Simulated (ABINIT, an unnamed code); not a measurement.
**A GW chain in ABINIT: CuCl (R3m)**

Aim: the G0W0 gap of CuCl (R3m) on LDA, step by step.

Program: ABINIT 10.8.3. Level of theory: LDA and many-body steps on it, plane waves. Results are calculated unless marked as measured.

In doubt: a PseudoDojo file used here is known to give poor structures and forces, which bears on pressures, cells, forces and phonons.

## 1. The starting structure

Symmetry: R3m, No. 160, trigonal system. Conventional cell: a = 3.834 Å, b = 3.834 Å, c = 9.206 Å, α = 90.00°, β = 90.00°, γ = 120.00°. Cu has 4 Cl at 2.32 to 2.38 Å nearest. Cl has 4 Cu at 2.32 to 2.38 Å nearest. Farther neighbours and most contacts between anions are not listed.

The cell and positions are those that the Materials Project relaxed with its own functionals (PBE, PBE+U or r2SCAN), kept fixed. This is not the form that CuCl usually takes at ambient conditions.

## 2. Ground state

This step: ABINIT 10.8.3; DFT, LDA, plane waves, norm-conserving pseudopotentials.

The ground-state density comes first.

The input, run.abi:

```
acell 3*1.0 Angstrom
rprim 
  1.917158992637 1.106872260478 3.068559507900
  -1.917158992637 1.106872260478 3.068559507900
  -0.000000000000 -2.213744520957 3.068559507900
ntypat 2
znucl 29 17
natom 2
typat 1 2
xred 
  0.987294000000 0.987294000000 0.987294000000
  0.245706000000 0.245706000000 0.245706000000
pp_dirpath "pseudos"
pseudos "Cu.upf, Cl.upf"
ecut 38
ngkpt 6 6 6
nshiftk 1
shiftk 0 0 0
kptopt 1
chksymbreak 0
nband 18
occopt 1
tolvrs 1e-10
nstep 60
prtwf 0
optforces 0
optstress 0
indata_prefix "in"
outdata_prefix "out"
tmpdata_prefix "tmp"
```

The run is started by

```sh
$ OMP_NUM_THREADS=1 mpirun -n 4 abinit run.abi > log
```

Numbers of over 12 decimals in the logs are rounded to 6 here.

Log:

```text
.Version 10.8.3 of ABINIT. v10.8.2 released Aug 2026.

 Symmetries : space group R3 m (#160); Bravais hR (rhombohedral)
================================================================================
 Values of the parameters that define the memory need of the present run
     intxc =       0    ionmov =       0      iscf =       7    lmnmax =       6
     lnmax =       6     mgfft =      40  mpssoang =       3    mqgrid =    3001
     natom =       2  nloc_mem =       1    nspden =       1   nspinor =       1
    nsppol =       1      nsym =       6    n1xccc =    2501    ntypat =       2
    occopt =       1   xclevel =       1
-    mband =          18        mffmem =           1         mkmem =           8
       mpw =        2966          nfft =       64000          nkpt =          32
================================================================================
  Rough estimation (10% accuracy) of disk space for files :
================================================================================

--------------------------------------------------------------------------------
------------- Echo of variables that govern the present computation ------------
--------------------------------------------------------------------------------
 -outvars: echo values of preprocessed input variables --------
            acell      1.8897261259E+00  1.8897261259E+00  1.8897261259E+00 Bohr

      chksymbreak           0
             ecut      3.80000000E+01 Hartree
-          fftalg         312

              ixc       -1012
              kpt      0.00000000E+00  0.00000000E+00  0.00000000E+00
                       1.66666667E-01  0.00000000E+00  0.00000000E+00
                       3.33333333E-01  0.00000000E+00  0.00000000E+00
                       5.00000000E-01  0.00000000E+00  0.00000000E+00
                       1.66666667E-01  1.66666667E-01  0.00000000E+00
                       3.33333333E-01  1.66666667E-01  0.00000000E+00
                       5.00000000E-01  1.66666667E-01  0.00000000E+00
                      -3.33333333E-01  1.66666667E-01  0.00000000E+00
                      -1.66666667E-01  1.66666667E-01  0.00000000E+00
   [... 21 further rows ...]
                      -3.33333333E-01  5.00000000E-01  3.33333333E-01
                       5.00000000E-01  5.00000000E-01  5.00000000E-01
         kptrlatt        6    0    0      0    6    0      0    0    6
          kptrlen      4.29014447E+01
P           mkmem           8
            natom           2
            nband          18
            ngfft          40      40      40
             nkpt          32
            nstep          60
             nsym           6
           ntypat           2
              occ      2.000000  2.000000  2.000000  2.000000  2.000000  2.000000
                       2.000000  2.000000  2.000000  2.000000  2.000000  2.000000
                       2.000000  0.000000  0.000000  0.000000  0.000000  0.000000
        optforces           0
        optstress           0
            prtwf           0
            rprim      1.9171589926E+00  1.1068722605E+00  3.0685595079E+00
[...]
spgroup         160

           tolvrs      1.00000000E-10

             xred      9.8729400000E-01  9.8729400000E-01  9.8729400000E-01
[...]
znucl       29.00000   17.00000

================================================================================

 chkinp: Checking input parameters for consistency.

================================================================================
== DATASET  1 ==================================================================
-   mpi_nproc: 4, omp_nthreads: 1 (-1 if OMP is not activated)

--- !DatasetInfo
iteration_state: {dtset: 1, }
dimensions: {natom: 2, nkpt: 32, mband: 18, nsppol: 1, nspinor: 1, nspden: 1, mpw: 2966, }
cutoff_energies: {ecut:  38.0, pawecutdg:  -1.0, }
electrons: {nelect:   2.60000000E+01, charge:   0.00000000E+00, occopt:   1.00000000E+00, tsmear:   1.00000000E-02, }

 Real(R)+Recip(G) space primitive vectors, cartesian coordinates (Bohr,Bohr^-1):
 R(1)=  3.6229054  2.0916854  5.7987371  G(1)=  0.1380108  0.0796806  0.0574838
 R(2)= -3.6229054  2.0916854  5.7987371  G(2)= -0.1380108  0.0796806  0.0574838
 R(3)=  0.0000000 -4.1833709  5.7987371  G(3)=  0.0000000 -0.1593611  0.0574838
 Unit cell volume ucvol=  2.6365623E+02 bohr^3
 Angles (23,13,12)=  6.08862747E+01  6.08862747E+01  6.08862747E+01 degrees

 getcut: wavevector=  0.0000  0.0000  0.0000  ngfft=  40  40  40
         ecut(hartree)=     38.000   => boxcut(ratio)=   2.01632

--- Pseudopotential description ------------------------------------------------
- Cu Generated using ONCVPSP code by D. R. Hamann
- 29.00000  19.00000  180309                  znucl, zion, pspdat
12 -1012 2 -1 1456                            pspcod,pspxc,lmax,lloc,mmax
     nproj     2     2     2
  pspatm : epsatm=   21.75811831
         --- l  ekb(1:nproj) -->
[...]
pspatm: atomic psp has been read  and splines computed

- Cl Generated using ONCVPSP code by D. R. Hamann
- 17.00000   7.00000  180309                  znucl, zion, pspdat
12 -1012 2 -1 1016                            pspcod,pspxc,lmax,lloc,mmax
     nproj     2     2     2
  pspatm : epsatm=    8.88507506
         --- l  ekb(1:nproj) -->
[...]
2   -2.920207   -0.831515
 pspatm: atomic psp has been read  and splines computed

   7.96723027E+02                                ecore*ucvol(ha*bohr**3)
--------------------------------------------------------------------------------

_setup2: Arith. and geom. avg. npw (full set) are    2950.894    2950.874

================================================================================

--- !BeginCycle
iteration_state: {dtset: 1, }
solver: {iscf: 7, nstep: 60, nline: 4, wfoptalg: 0, }
tolerances: {tolvrs: 1.00E-10, }

     iter   Etot(hartree)      deltaE(h)  residm     vres2
 ETOT  1  -203.92785737148    -2.039E+02 3.333E-01 4.304E+03
 ETOT  2  -203.97204283237    -4.419E-02 1.737E-01 9.704E+03
 ETOT  3  -205.62172574229    -1.650E+00 3.271E-02 1.418E+03
 ETOT  4  -205.77194226635    -1.502E-01 2.146E-03 5.896E+02
 ETOT  5  -205.84497947862    -7.304E-02 2.795E-02 1.982E+02
 ETOT  6  -205.87732576075    -3.235E-02 3.400E-03 3.547E+01
 ETOT  7  -205.88338754746    -6.062E-03 5.662E-04 4.808E+00
 ETOT  8  -205.88437625332    -9.887E-04 2.646E-04 1.539E-01
 ETOT  9  -205.88440736908    -3.112E-05 2.626E-04 2.016E-02
 ETOT 10  -205.88441191621    -4.547E-06 1.038E-04 1.438E-04
 ETOT 11  -205.88441195409    -3.788E-08 9.689E-05 9.519E-06
 ETOT 12  -205.88441195652    -2.429E-09 4.324E-05 1.639E-07
 ETOT 13  -205.88441195655    -3.197E-11 3.551E-05 5.238E-09
 ETOT 14  -205.88441195655    -3.666E-12 1.812E-05 2.937E-11

 At SCF step   14       vres2   =  2.94E-11 < tolvrs=  1.00E-10 =>converged.

--- !ResultsGS
iteration_state: {dtset: 1, }
comment   : Summary of ground state results
lattice_vectors:
- [  3.6229054,   2.0916854,   5.7987371, ]
- [ -3.6229054,   2.0916854,   5.7987371, ]
- [ -0.0000000,  -4.1833709,   5.7987371, ]
lattice_lengths: [   7.15024,    7.15024,    7.15024, ]
lattice_angles: [ 60.886,  60.886,  60.886, ] # degrees, (23, 13, 12)
lattice_volume:   2.6365623E+02
convergence: {deltae: -3.666E-12, res2:  2.937E-11, residm:  1.812E-05, diffor:  0.000E+00, }
etotal    :  -2.05884412E+02
entropy   :   0.00000000E+00
fermie    :   1.54294507E-01
cartesian_stress_tensor: null
pressure_GPa: null
xred      :
- [  9.8729E-01,   9.8729E-01,   9.8729E-01, Cu]
- [  2.4571E-01,   2.4571E-01,   2.4571E-01, Cl]
cartesian_forces: null
force_length_stats: {min: null, max: null, mean: null, }

 Integrated electronic density in atomic spheres:
 ------------------------------------------------
 Atom  Sphere_radius  Integrated_density
    1        2.00000         17.37448944
    2        2.00000          5.05684535
================================================================================

 ----iterations are completed or convergence reached----

 Mean square residual over all n,k,spin=   62.478E-09; max=  18.124E-06
 reduced coordinates (array xred) for    2 atoms
       0.987294000000      0.987294000000      0.987294000000
       0.245706000000      0.245706000000      0.245706000000
 rms dE/dt=  0.0000E+00; max dE/dt=  0.0000E+00; dE/dt below (all hartree)
    1       0.000000000000      0.000000000000      0.000000000000
    2       0.000000000000      0.000000000000      0.000000000000

 cartesian coordinates (angstrom) at end:
    1      0.000000    -9.9e-13     9.088711
    2      0.000000    -2.5e-13     2.261890
 length scales=  1.889726125908  1.889726125908  1.889726125908 bohr
              =  1.000000000000  1.000000000000  1.000000000000 angstroms
 prteigrs : about to open file out_EIG
 Fermi (or HOMO) energy (hartree) =   0.15429   Average Vxc (hartree)=  -0.37769
 Eigenvalues (hartree) for nkpt=  32  k points:
 kpt#   1, nband= 18, wtk=  0.00463, kpt=  0.0000  0.0000  0.0000 (reduced coord)
  -3.90346   -2.35487   -2.35487   -2.35434   -0.46803   -0.03010   -0.03010   -0.02095
   0.09479    0.09479    0.14990    0.15429    0.15429    0.16882    0.39183    0.39183
   0.40356    0.57511
 prteigrs : prtvol=0 or 1, do not print more k-points.

--- !EnergyTerms
iteration_state     : {dtset: 1, }
comment             : Components of total free energy in Hartree
kinetic             :  9.29719712615016E+01
hartree             :  8.44595412934844E+01
xc                  : -2.75326381682368E+01
Ewald energy        : -1.02829593756506E+02
psp_core            :  3.02182515894417E+00
local_psp           : -2.24350180242071E+02
non_local_psp       : -3.16253375036678E+01
total_energy        : -2.05884411956551E+02
total_energy_eV     : -5.60240025577638E+03
band_energy         : -2.20313119447940E+01

== END DATASET(S) ==============================================================
================================================================================

 -outvars: echo values of variables after computation  --------
           etotal     -2.0588441196E+02
            nband          18
             nkpt          32
          spgroup         160
 [... the other variables as echoed above ...]

 Calculation completed.
```

Elapsed: 22 s, on 4 MPI ranks of Arm Neoverse V1, shared host; peak memory 0.3 GiB.

This step gave:

- total energy: -5602.4003 eV
- gap: 0.3954 eV
- k of the valence top: 0, 0, 0
- k of the conduction bottom: 0, 0, 0
- least direct gap: 0.3954 eV

The gap is direct, at Γ.

(Part 1 of 3 ends here.)

[Paths, hosts, dates, memory and timing lines, banners, echoed tables and standing remarks are left out of the program output.]

[Logs are printed without paths, hosts, clocks, repeated set-up lines and the standing remarks that a program may print on its own settings, such as how far it seeks lower states.]

[Runs of the session that timed out or met a known fault of the program may be left out.]

[Hosts, paths, dates, database ids (printed as entryN), source tags and the programs' standing remarks are cut or masked in the printed files.]

[G0W0 gaps are taken among the corrected bands and points alone; a level outside them can change the order at an edge.]

[Where the unnamed code stands beside ABINIT at settings called matched, ABINIT's density can come from a denser mesh and the files from another edition; pairs whose starting gaps differed by over 0.03 eV were left out, so agreement reads better than it is.]
